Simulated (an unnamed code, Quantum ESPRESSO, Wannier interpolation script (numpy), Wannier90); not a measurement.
# Spin Hall response of TaP, part 3 of 3

Wanted: a Wannier model of TaP with spin–orbit coupling and its spin Hall conductivity.

Quantum ESPRESSO and Wannier90; PBE, plane waves, spinors with spin–orbit coupling; Wannier interpolation.

So far. Step 8 (Berry-phase sums): The model follows the run's bands within 1.5 eV of the Fermi energy to 19 meV r.m.s. and 84 meV at worst, inside the 50 and 400 meV that were set as limits. Step 8 (Berry-phase sums): On the meshes from coarse to fine the spin Hall component z:xy at 100 K reads -152, -160 and -177 (hbar/e) S/cm. The last step changes it by about 9 %.

### 9. Spin Hall conductivity by postw90

Level of this step: PBE plane-wave DFT on spinors with spin-orbit coupling, PseudoDojo norm-conserving fully relativistic potentials; Wannier interpolation, rigid bands, intrinsic parts (Wannier90).

postw90 gives one component by its own formula, as a check of size and sign.

Input file w.win:

```
(the same file with)
berry = true
berry_task = shc
shc_method = qiao
berry_kmesh = 20 20 16
shc_alpha = 1
shc_beta = 2
shc_gamma = 3
kubo_adpt_smr = false
kubo_smr_fixed_en_width = 0.1
fermi_energy_min = 14.7513
fermi_energy_max = 16.7513
fermi_energy_step = 0.1
```

On the command line:

```bash
$ OMP_NUM_THREADS=1 mpirun -n 2 postw90.x w > shc.out
```

Output:

```text
[excerpt: banners, tables of k-points and intermediate centres left out]
                                    SYSTEM
                                    ------
                              Lattice Vectors (Ang)
                    a_1     3.320302   0.000000   0.000000
                    a_2    -1.660151   2.875466   0.000000
                    a_3     0.000000   0.000000   3.312011
                   Unit Cell Volume:      31.62115  (Ang^3)
                        Reciprocal-Space Vectors (Ang^-1)
                    b_1     1.892353   1.092551  -0.000000
                    b_2     0.000000   2.185102   0.000000
                    b_3     0.000000  -0.000000   1.897091
 *----------------------------------------------------------------------------*
 |   Site       Fractional Coordinate          Cartesian Coordinate (Ang)     |
 +----------------------------------------------------------------------------+
 | ta   1   0.66667   0.33333   0.00000   |    1.66015   0.95849   0.00000    |
 | p    1   0.00000   0.00000   0.50000   |    0.00000   0.00000   1.65601    |
 *----------------------------------------------------------------------------*
 *-------------------------------- POSTW90 -----------------------------------*
 |  Number of Wannier Functions               :                26             |
 |  Number of electrons per state             :                 1             |
 |  Scissor shift applied to conduction bands :             0.000             |
 |  Number of valence bands                   :       not defined             |
 |  Fermi energy     :      21 steps from   14.751 to   16.751 eV             |
 |  Output verbosity (1=low, 5=high)          :                 1             |
 |  Timing Level (1=low, 5=high)              :                 1             |
[... cut ...]
 +----------------------------------------------------------------------------+
 | Completeness relation is fully satisfied [Eq. (B1), PRB 56, 12847 (1997)]  |
 +----------------------------------------------------------------------------+
 |                  b_k Vectors (Ang^-1) and Weights (Ang^2)                  |
 |                  ----------------------------------------                  |
 |            No.         b_k(x)      b_k(y)      b_k(z)        w_b           |
 |            ---        --------------------------------     --------        |
 +----------------------------------------------------------------------------+
 |                           b_k Directions (Ang^-1)                          |
 |                           -----------------------                          |
 |            No.           x           y           z                         |
 |            ---        --------------------------------                     |
 +----------------------------------------------------------------------------+
 Reading restart information from file w.chk :
 written on   at 20:47:54 ... done
 Reading overlaps from w.mmn in get_AA_R
 Reading spin matrices from w.spn in get_SS_R : Created
 Reading spin matrices from w.spn in get_SHC_R : Created
 Reading overlaps from w.mmn in get_SHC_R
 Properties calculated in module  b e r r y
   * Spin Hall Conductivity
     Qiao's SHC (Phys.Rev.B 98.214402)
     Fermi energy scan
 Calculation started
   k-points       wall      diff
 Interpolation grid: 20 20 16
 Using fixed smearing
       fixed smearing width    0.100 eV
 Output data files related to Spin Hall conductivity:
   * w-shc-fermiscan.dat
 All done: postw90 exiting
```

T = 0 K, mesh [20, 20, 16]. Spin Hall conductivity, z:xy against shift of the Fermi energy, zero at the Fermi energy typed for the model:

```csv
shift of the Fermi energy (eV),"spin Hall conductivity, z:xy ((hbar/e) S/cm)"
-1.000,101
-0.900,-15.5
-0.800,19.8
-0.700,55.5
-0.600,-33.2
-0.500,-165
-0.400,-183
-0.300,-264
-0.200,-299
-0.100,-132
0.000,-26.1
0.100,-142
0.200,-39
0.300,27
0.400,-68.4
0.500,-92.9
0.600,-152
0.700,-158
0.800,-26.2
0.900,-204
1.000,109
```

The scan is centred on the Fermi energy typed for the model. At zero temperature and on this coarse mesh it is a rough check: at zero shift it gives -26.1, and the dense sum at 100 K gave -177 for this component, at a Fermi energy moved by -116 meV. The two also damp close pairs of states differently (0.1 and 0.02 eV), which matters where spin–orbit splittings are that small.

### 10. Size in conductance quanta

The volume an atom is 15.81 Å³, and its cube root, d = 2.51 Å, serves as a length scale. One conductance quantum over that length gives (e²/h)/d = 3.874×10⁻⁵ S / 2.51×10⁻⁸ cm = 1543 S/cm. The computed -177 (ħ/e) × S/cm is -0.11 of that. For a sample with a resistivity of 50 μΩ cm (σ = 2×10⁴ S/cm, a value assumed for the example) the spin Hall angle, θ = (2e/ħ) σ_s/σ, would be 2 × -177/20000 = -1.8 %; authors who leave out the factor 2 quote half of that.

### 11. Summary of results

```json
{
 "spin Hall conductivity z:xy (spin:current,field) at 100 K": "-177 (hbar/e) S/cm",
 "orbital Hall conductivity z:xy at 100 K, atom-centred L of all projected shells": "2506 (hbar/e) S/cm",
 "Wannier functions": "26, miss along the path 19 meV r.m.s. near the Fermi energy"
}
```

**Reading.** The spin Hall conductivity z:xy is -177 (hbar/e) S/cm. Within ±1.0 eV this spin Hall component is largest in size, about -492, with the Fermi energy shifted by -0.15 eV, and it changes sign in that range; away from zero shift the mesh wasn't checked. The largest component of the tensor is another one, x:yz with -322 on the last mesh and -333 on the one before. The curvature on the map reaches about 6.9 Å². Only the intrinsic part is computed; wherever there are carriers, scattering adds side-jump and skew parts of either sign. The cell comes from a database of computed structures and need not be a phase that has been made.

[Logs and program files are shortened in this print: banners, set-up blocks, solver, clock and traceback lines can be left out without a mark of their own.]

[Logs are printed without paths, hosts, clocks, repeated set-up lines and the standing remarks that a program may print on its own settings, such as how far it seeks lower states.]

[Hosts, paths, dates, database ids (printed as entryN), source tags and the programs' standing remarks are cut or masked in the printed files.]

[Where a cell is said to come from a database of computed structures, the database is the Materials Project.]

[Lattice constants of own cells that a recipe calls measured were typed without a cited source.]

[This study's Quantum ESPRESSO runs used version 7.5.]
